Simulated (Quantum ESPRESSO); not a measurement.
# Cr3Te4: parallel and opposed starts, part 2 of 3

Wanted: the moments of Cr3Te4 and the energy of each order that was tried.

Quantum ESPRESSO 7.5; LDA with U = 3.5 eV on Cr d (ortho-atomic projectors); plane waves with GBRV 1.5 LDA potentials, no spin-orbit coupling.

So far, absolute magnetization (μB): step 2 (run 1, typed as ferro +++) 13.3.

### 3. Start 2: ferri +−−

File pw.in:

```
&CONTROL
  calculation = 'scf'
  prefix = 'pwscf'
  outdir = './tmp'
  pseudo_dir = './pseudo'
  disk_io = 'nowf'
/
&SYSTEM
  ibrav = 0
  celldm(1) = 8
  nat = 7
  ntyp = 3
  ecutwfc = 40
  ecutrho = 280
  nbnd = 46
  occupations = 'smearing'
  smearing = 'fd'
  degauss = 0.00367493
  nspin = 2
  starting_magnetization(1) = 0.2143
  starting_magnetization(2) = -0.2143
  starting_magnetization(3) = 0
/
&ELECTRONS
  conv_thr = 1.4d-08
  electron_maxstep = 150
  mixing_beta = 0.3
/
ATOMIC_SPECIES
Cr1    51.9961 cr_lda_v1.5.uspp.F.UPF
Cr2    51.9961 cr_lda_v1.5.uspp.F.UPF
Te    127.6000 te_lda_v1.uspp.F.UPF
CELL_PARAMETERS alat
   1.6832492465851   -0.4727373927783    0.0000000000000
   1.6832492465851    0.4727373927783    0.0000000000000
  -0.7761745805561    0.0000000000000    1.4557316848981
ATOMIC_POSITIONS crystal
Cr1     0.0000000000    0.0000000000    0.0000000000
Cr2     0.7406675000    0.7406675000    0.7228504200
Cr2     0.2593325000    0.2593325000    0.2771495800
Te      0.6333312700    0.6333312700    0.9733652000
Te      0.3666687300    0.3666687300    0.0266348000
Te      0.8773875200    0.8773875200    0.5478417500
Te      0.1226124800    0.1226124800    0.4521582500
K_POINTS automatic
6 6 6 0 0 0
HUBBARD {ortho-atomic}
U Cr1-3d 3.5000
U Cr2-3d 3.5000
```

The run is started by

```sh
$ OMP_NUM_THREADS=1 mpirun -n 4 pw.x -nk 4 -in pw.in > pw.out
```

Output:

```text
[banner, memory and clock lines left out]
Program PWSCF v.7.5 starts

     Message from routine setup:
     using ibrav=0 with symmetry is DISCOURAGED, use correct ibrav instead

     bravais-lattice index     =            0
     lattice parameter (alat)  =       8.0000  a.u.
     unit-cell volume          =    1186.1775 (a.u.)^3
     number of atoms/cell      =            7
     number of atomic types    =            3
     number of electrons       =        66.00
     number of Kohn-Sham states=           46
     kinetic-energy cutoff     =      40.0000  Ry
     charge density cutoff     =     280.0000  Ry
     scf convergence threshold =      1.4E-08
     mixing beta               =       0.3000
     number of iterations used =            8  plain     mixing
     Exchange-correlation= SLA  PZ   NOGX NOGC
                           (   1   1   0   0   0   0   0)
     Hubbard projectors: ortho-atomic
     Hubbard parameters of DFT+U (Dudarev formulation) in eV:
     U(Cr1-3d) =  3.5000
     U(Cr2-3d) =  3.5000

     Internal variables: lda_plus_u =T, lda_plus_u_kind = 0

     Internal variables: orbital_resolved =F, hub_pot_fix =F, apply_U = F

     celldm(1)=   8.000000  celldm(2)=   0.000000  celldm(3)=   0.000000
     celldm(4)=   0.000000  celldm(5)=   0.000000  celldm(6)=   0.000000

     crystal axes: (cart. coord. in units of alat)
               a(1) = (   1.683249  -0.472737   0.000000 )
               a(2) = (   1.683249   0.472737   0.000000 )
               a(3) = (  -0.776175   0.000000   1.455732 )

     reciprocal axes: (cart. coord. in units 2 pi/alat)
               b(1) = (  0.297045 -1.057670  0.158380 )
               b(2) = (  0.297045  1.057670  0.158380 )
               b(3) = ( -0.000000  0.000000  0.686940 )

     PseudoPot. # 1 for Cr read from file:
     cr_lda_v1.5.uspp.F.UPF
     Pseudo is Ultrasoft + core correction, Zval = 14.0

     PseudoPot. # 2 for Cr read from file:
     cr_lda_v1.5.uspp.F.UPF
     Pseudo is Ultrasoft + core correction, Zval = 14.0

     PseudoPot. # 3 for Te read from file:
     te_lda_v1.uspp.F.UPF
     Pseudo is Ultrasoft + core correction, Zval =  6.0

     atomic species   valence    mass     pseudopotential
     Cr1              14.00    51.99610     Cr( 1.00)
     Cr2              14.00    51.99610     Cr( 1.00)
     Te                6.00   127.60000     Te( 1.00)

     Starting magnetic structure
     atomic species   magnetization
     Cr1             0.214
     Cr2            -0.214
     Te              0.000

      4 Sym. Ops., with inversion, found

   Cartesian axes

     site n.     atom                  positions (alat units)
         1        Cr1    tau(   1) = (   0.0000000   0.0000000   0.0000000  )
         2        Cr2    tau(   2) = (   1.9323979   0.0000000   1.0522763  )
         3        Cr2    tau(   3) = (   0.6579260  -0.0000000   0.4034554  )
         4        Te     tau(   4) = (   1.3766074  -0.0000000   1.4169586  )
         5        Te     tau(   5) = (   1.2137165   0.0000000   0.0387731  )
         6        Te     tau(   6) = (   2.5285029   0.0000000   0.7975106  )
         7        Te     tau(   7) = (   0.0618210  -0.0000000   0.6582211  )

     number of k points=    68  Fermi-Dirac smearing, width (Ry)=  0.0037
                       cart. coord. in units 2pi/alat
        k(    1) = (   0.0000000   0.0000000   0.0000000), wk =   0.0046296
        k(    2) = (   0.0000000   0.0000000   0.1144900), wk =   0.0092593
        k(    3) = (   0.0000000   0.0000000   0.2289799), wk =   0.0092593
        k(    4) = (   0.0000000   0.0000000  -0.3434699), wk =   0.0046296
        k(    5) = (   0.0495074   0.1762783   0.0263966), wk =   0.0185185
        [... 63 further k-points ...]

     Dense  grid:    93851 G-vectors     FFT dimensions: (  75,  75,  72)

     Smooth grid:    40581 G-vectors     FFT dimensions: (  60,  60,  54)

     Check: negative core charge=   -0.000001
     Generating pointlists ...
     new r_m :   0.2727 (alat units)  2.1817 (a.u.) for type    1
     new r_m :   0.2654 (alat units)  2.1229 (a.u.) for type    2
     new r_m :   0.2654 (alat units)  2.1229 (a.u.) for type    3

     Initial potential from superposition of free atoms

     starting charge      62.9992, renormalised to      66.0000

     negative rho (up, down):  1.262E-03 1.550E-03

     STARTING HUBBARD OCCUPATIONS:

     =================== HUBBARD OCCUPATIONS ===================
     ------------------------ ATOM    1 ------------------------
     Tr[ns(  1)] (up, down, total) =   3.40000  0.00000  3.40000
     Atomic magnetic moment for atom   1 =   3.40000
     [... lines left out ...]
     ------------------------ ATOM    2 ------------------------
     Tr[ns(  2)] (up, down, total) =   0.00000  3.40000  3.40000
     Atomic magnetic moment for atom   2 =  -3.40000
     [... lines left out ...]
     ------------------------ ATOM    3 ------------------------
     Tr[ns(  3)] (up, down, total) =   0.00000  3.40000  3.40000
     Atomic magnetic moment for atom   3 =  -3.40000
     [... lines left out ...]
     Number of occupied Hubbard levels =   10.2000

     Atomic wfc used for Hubbard projectors are orthogonalized

     Starting wfcs are   46 randomized atomic wfcs

     Self-consistent Calculation

     iteration #  1     ecut=    40.00 Ry     beta= 0.30
     Davidson diagonalization with overlap
     ethr =  1.00E-02,  avg # of iterations =  4.8

     =================== HUBBARD OCCUPATIONS ===================
     ------------------------ ATOM    1 ------------------------
     Tr[ns(  1)] (up, down, total) =   3.62337  0.27757  3.90094
     Atomic magnetic moment for atom   1 =   3.34580
     [... lines left out ...]
     ------------------------ ATOM    2 ------------------------
     Tr[ns(  2)] (up, down, total) =   0.30066  3.51063  3.81129
     Atomic magnetic moment for atom   2 =  -3.20997
     [... lines left out ...]
     ------------------------ ATOM    3 ------------------------
     Tr[ns(  3)] (up, down, total) =   0.30066  3.51063  3.81129
     Atomic magnetic moment for atom   3 =  -3.20997
     [... lines left out ...]
     Number of occupied Hubbard levels =   11.5235

     negative rho (up, down):  1.988E-03 1.581E-03

     total energy              =    -631.58037454 Ry
     estimated scf accuracy    <       2.23190209 Ry

     total magnetization       =    -2.87 Bohr mag/cell
     absolute magnetization    =    10.30 Bohr mag/cell

     iteration #  2     ecut=    40.00 Ry     beta= 0.30
     Davidson diagonalization with overlap
     ethr =  3.38E-03,  avg # of iterations =  2.1

     negative rho (up, down):  2.136E-03 1.249E-03

     total energy              =    -632.02258292 Ry
     estimated scf accuracy    <       1.01828241 Ry

     total magnetization       =    -2.95 Bohr mag/cell
     absolute magnetization    =    12.10 Bohr mag/cell

     [... further iterations left out ...]

     iteration # 16     ecut=    40.00 Ry     beta= 0.30
     Davidson diagonalization with overlap
     ethr =  1.04E-10,  avg # of iterations =  1.1

     negative rho (up, down):  6.642E-03 3.351E-03

     total energy              =    -632.18629767 Ry
     estimated scf accuracy    <       0.00000003 Ry

     total magnetization       =    -2.87 Bohr mag/cell
     absolute magnetization    =    12.65 Bohr mag/cell

     iteration # 17     ecut=    40.00 Ry     beta= 0.30
     Davidson diagonalization with overlap
     ethr =  4.61E-11,  avg # of iterations =  2.0

     negative rho (up, down):  6.639E-03 3.350E-03

     Magnetic moment per site  (integrated on atomic sphere of radius R)
     atom   1 (R=0.273)  charge= 12.5823  magn=  3.7263
     atom   2 (R=0.265)  charge= 12.4671  magn= -3.5255
     atom   3 (R=0.265)  charge= 12.4671  magn= -3.5255
     atom   4 (R=0.265)  charge=  3.2537  magn=  0.0502
     atom   5 (R=0.265)  charge=  3.2537  magn=  0.0502
     atom   6 (R=0.265)  charge=  3.2580  magn=  0.1689
     atom   7 (R=0.265)  charge=  3.2580  magn=  0.1689

     End of self-consistent calculation

     =================== HUBBARD OCCUPATIONS ===================
     ------------------------ ATOM    1 ------------------------
     Tr[ns(  1)] (up, down, total) =   4.30053  0.28578  4.58630
     Atomic magnetic moment for atom   1 =   4.01475
     [... lines left out ...]
     ------------------------ ATOM    2 ------------------------
     Tr[ns(  2)] (up, down, total) =   0.35919  4.20011  4.55930
     Atomic magnetic moment for atom   2 =  -3.84092
     [... lines left out ...]
     ------------------------ ATOM    3 ------------------------
     Tr[ns(  3)] (up, down, total) =   0.35919  4.20011  4.55930
     Atomic magnetic moment for atom   3 =  -3.84092
     [... lines left out ...]
     Number of occupied Hubbard levels =   13.7049

     Number of k-points >= 100: set verbosity='high' to print the bands.

     the Fermi energy is     8.1222 ev

!    total energy              =    -632.18629770 Ry
     estimated scf accuracy    <       0.00000001 Ry
     smearing contrib. (-TS)   =      -0.00188850 Ry
     internal energy E=F+TS    =    -632.18440920 Ry

     The total energy is F=E-TS. E is the sum of the following terms:
     one-electron contribution =    -396.71020540 Ry
     hartree contribution      =     219.58448084 Ry
     xc contribution           =    -124.78227440 Ry
     ewald contribution        =    -330.59677602 Ry
     Hubbard energy            =       0.32036579 Ry

     total magnetization       =    -2.87 Bohr mag/cell
     absolute magnetization    =    12.65 Bohr mag/cell

     convergence has been achieved in  17 iterations
```

Run time: 4.3 min. Hardware: 4 MPI ranks of Intel Xeon Platinum 8488C (Sapphire Rapids), shared host; peak memory 1.5 GiB.

Spin moment in the atom's sphere by atom:

```tsv
atom	spin moment in the atom's sphere (μB)
Cr1	3.73
Cr2	-3.53
Cr3	-3.53
Te4	0.05
Te5	0.05
Te6	0.17
Te7	0.17
```

Numbers from this step:

| Item | Value |
| --- | --- |
| smearing term TS | 0.02569 eV |
| magnetization | -2.867 μB |
| absolute magnetization | 12.65 μB |
| final state | ferrimagnetic |

### 4. Run 3 (ferri ++−)

pw.in: that of step 3 with these lines changed.

```diff
@@ -38,3 +38,3 @@
 Cr1     0.0000000000    0.0000000000    0.0000000000
-Cr2     0.7406675000    0.7406675000    0.7228504200
+Cr1     0.7406675000    0.7406675000    0.7228504200
 Cr2     0.2593325000    0.2593325000    0.2771495800
```

Output:

```text
     [... lines left out ...]
Program PWSCF v.7.5 starts
     [... lines left out ...]
     number of atoms/cell      =            7
     [... lines left out ...]
     number of electrons       =        66.00
     number of Kohn-Sham states=           46
     kinetic-energy cutoff     =      40.0000  Ry
     charge density cutoff     =     280.0000  Ry
     scf convergence threshold =      1.4E-08
     [... lines left out ...]
      2 Sym. Ops. (no inversion) found
     [... lines left out ...]
     number of k points=    68  Fermi-Dirac smearing, width (Ry)=  0.0037
     [... lines left out ...]
     iteration # 18     ecut=    40.00 Ry     beta= 0.30
     [... lines left out ...]
     Magnetic moment per site  (integrated on atomic sphere of radius R)
     atom   1 (R=0.265)  charge= 12.4704  magn=  3.7183
     atom   2 (R=0.265)  charge= 12.4787  magn=  3.5527
     atom   3 (R=0.265)  charge= 12.4540  magn= -3.4238
     atom   4 (R=0.265)  charge=  3.2546  magn= -0.0306
     atom   5 (R=0.265)  charge=  3.2526  magn= -0.1439
     atom   6 (R=0.265)  charge=  3.2582  magn=  0.0315
     atom   7 (R=0.265)  charge=  3.2604  magn= -0.1035
     [... lines left out ...]
     Tr[ns(  1)] (up, down, total) =   4.34224  0.27228  4.61452
     [... lines left out ...]
     Tr[ns(  2)] (up, down, total) =   4.23462  0.33840  4.57302
     [... lines left out ...]
     Tr[ns(  3)] (up, down, total) =   0.40208  4.14070  4.54278
     [... lines left out ...]
     the Fermi energy is     8.0781 ev
!    total energy              =    -632.19089743 Ry
     estimated scf accuracy    <          8.3E-09 Ry
     smearing contrib. (-TS)   =      -0.00183151 Ry
     [... lines left out ...]
     total magnetization       =     3.89 Bohr mag/cell
     absolute magnetization    =    12.51 Bohr mag/cell
     convergence has been achieved in  18 iterations
```

Elapsed: 4.4 min, on 4 MPI ranks; peak memory 1.5 GiB.

Spin moment in the atom's sphere by atom:

```tsv
atom	spin moment in the atom's sphere (μB)
Cr1	3.72
Cr2	3.55
Cr3	-3.42
Te4	-0.03
Te5	-0.14
Te6	0.03
Te7	-0.10
```

This step gave:

```
smearing term TS       : 0.02492 eV
magnetization          : 3.893 μB
absolute magnetization : 12.51 μB
final state            : ferrimagnetic
```

### 5. Energies of the orders

An order is kept where moments of 0.15 μB or more survive with the typed signs; meshes match where a doubled cell samples the same k points as the first cell.

Ferrimagnetic means that a moment over 0.15 μB on a transition or rare-earth metal, induced ones included, opposes the net moment. Orders:

```tsv
start	final state	typed order kept	energy over the lowest (meV a seeded atom)	largest site moment (μB)	net moment (μB a cell of the first run)	mesh matched	CPU time (s)
ferro +++	ferromagnetic	yes	0	3.683	10.1	yes	1041
ferri +--	ferrimagnetic	yes	144.7	3.726	2.867	yes	1038
ferri ++-	ferrimagnetic	yes	123.9	3.718	3.893	yes	1056
```

### 6. A Heisenberg model

E = −Σ J e·e over ordered pairs of unit vectors, so each pair counts twice. As many shells are taken as there are differences of energy, so the couplings are solved for and no residual tests the model; further shells are folded in, and shells whose pairs keep their relative signs in all orders cancel and are not probed. Couplings from the energies:

```tsv
pair	distance (Å)	neighbours an atom	J (meV)
Cr-Cr	3.267	1.333	54.28
Cr-Cr	3.814	1.333	19.32
```

### 7. The lowest state again, with its states saved

File pw.in:

```
&CONTROL
  calculation = 'scf'
  prefix = 'pwscf'
  outdir = './tmp'
  pseudo_dir = './pseudo'
  disk_io = 'low'
/
&SYSTEM
  ibrav = 0
  celldm(1) = 8
  nat = 7
  ntyp = 2
  ecutwfc = 40
  ecutrho = 280
  nbnd = 53
  occupations = 'smearing'
  smearing = 'fd'
  degauss = 0.00367493
  nspin = 2
  starting_magnetization(1) = 0.2143
  starting_magnetization(2) = 0
/
&ELECTRONS
  conv_thr = 1.4d-08
  electron_maxstep = 150
  mixing_beta = 0.3
/
ATOMIC_SPECIES
Cr     51.9961 cr_lda_v1.5.uspp.F.UPF
Te    127.6000 te_lda_v1.uspp.F.UPF
CELL_PARAMETERS alat
   1.6832492465851   -0.4727373927783    0.0000000000000
   1.6832492465851    0.4727373927783    0.0000000000000
  -0.7761745805561    0.0000000000000    1.4557316848981
ATOMIC_POSITIONS crystal
Cr      0.0000000000    0.0000000000    0.0000000000
Cr      0.7406675000    0.7406675000    0.7228504200
Cr      0.2593325000    0.2593325000    0.2771495800
Te      0.6333312700    0.6333312700    0.9733652000
Te      0.3666687300    0.3666687300    0.0266348000
Te      0.8773875200    0.8773875200    0.5478417500
Te      0.1226124800    0.1226124800    0.4521582500
K_POINTS automatic
6 6 6 0 0 0
HUBBARD {ortho-atomic}
U Cr-3d 3.5000
```

Output:

```text
     [... lines left out ...]
Program PWSCF v.7.5 starts
     [... lines left out ...]
     number of atoms/cell      =            7
     [... lines left out ...]
     number of electrons       =        66.00
     number of Kohn-Sham states=           53
     kinetic-energy cutoff     =      40.0000  Ry
     charge density cutoff     =     280.0000  Ry
     scf convergence threshold =      1.4E-08
     [... lines left out ...]
      4 Sym. Ops., with inversion, found
     [... lines left out ...]
     number of k points=    68  Fermi-Dirac smearing, width (Ry)=  0.0037
     [... lines left out ...]
     iteration # 15     ecut=    40.00 Ry     beta= 0.30
     [... lines left out ...]
     Magnetic moment per site  (integrated on atomic sphere of radius R)
     atom   1 (R=0.265)  charge= 12.4682  magn=  3.6828
     atom   2 (R=0.265)  charge= 12.4790  magn=  3.5521
     atom   3 (R=0.265)  charge= 12.4790  magn=  3.5521
     atom   4 (R=0.265)  charge=  3.2541  magn= -0.2379
     atom   5 (R=0.265)  charge=  3.2541  magn= -0.2379
     atom   6 (R=0.265)  charge=  3.2558  magn= -0.2819
     atom   7 (R=0.265)  charge=  3.2558  magn= -0.2819
     [... lines left out ...]
     Tr[ns(  1)] (up, down, total) =   4.33215  0.28392  4.61607
     [... lines left out ...]
     Tr[ns(  2)] (up, down, total) =   4.23238  0.34533  4.57772
     [... lines left out ...]
     Tr[ns(  3)] (up, down, total) =   4.23238  0.34533  4.57772
     [... lines left out ...]
     the Fermi energy is     7.9731 ev
!    total energy              =    -632.21821245 Ry
     estimated scf accuracy    <       0.00000001 Ry
     smearing contrib. (-TS)   =      -0.00156255 Ry
     [... lines left out ...]
     total magnetization       =    10.10 Bohr mag/cell
     absolute magnetization    =    13.29 Bohr mag/cell
     convergence has been achieved in  15 iterations
```

It took 4.2 min on 4 MPI ranks; peak memory 1.5 GiB.

Read from the output:

```yaml
smearing_term_ts: 0.02126 eV
magnetization: 10.10 μB
absolute_magnetization: 13.29 μB
final_state: ferromagnetic
largest_moment: 3.683 μB
```

(Continued in part 3 of 3.)

[Logs and program files are shortened in this print: banners, set-up blocks, solver, clock and traceback lines can be left out without a mark of their own.]

[Logs are printed without paths, hosts, clocks, repeated set-up lines and the standing remarks that a program may print on its own settings, such as how far it seeks lower states.]

[Hosts, paths, dates, database ids (printed as entryN), source tags and the programs' standing remarks are cut or masked in the printed files.]

[Where a cell is said to come from a database of computed structures, the database is the Materials Project.]
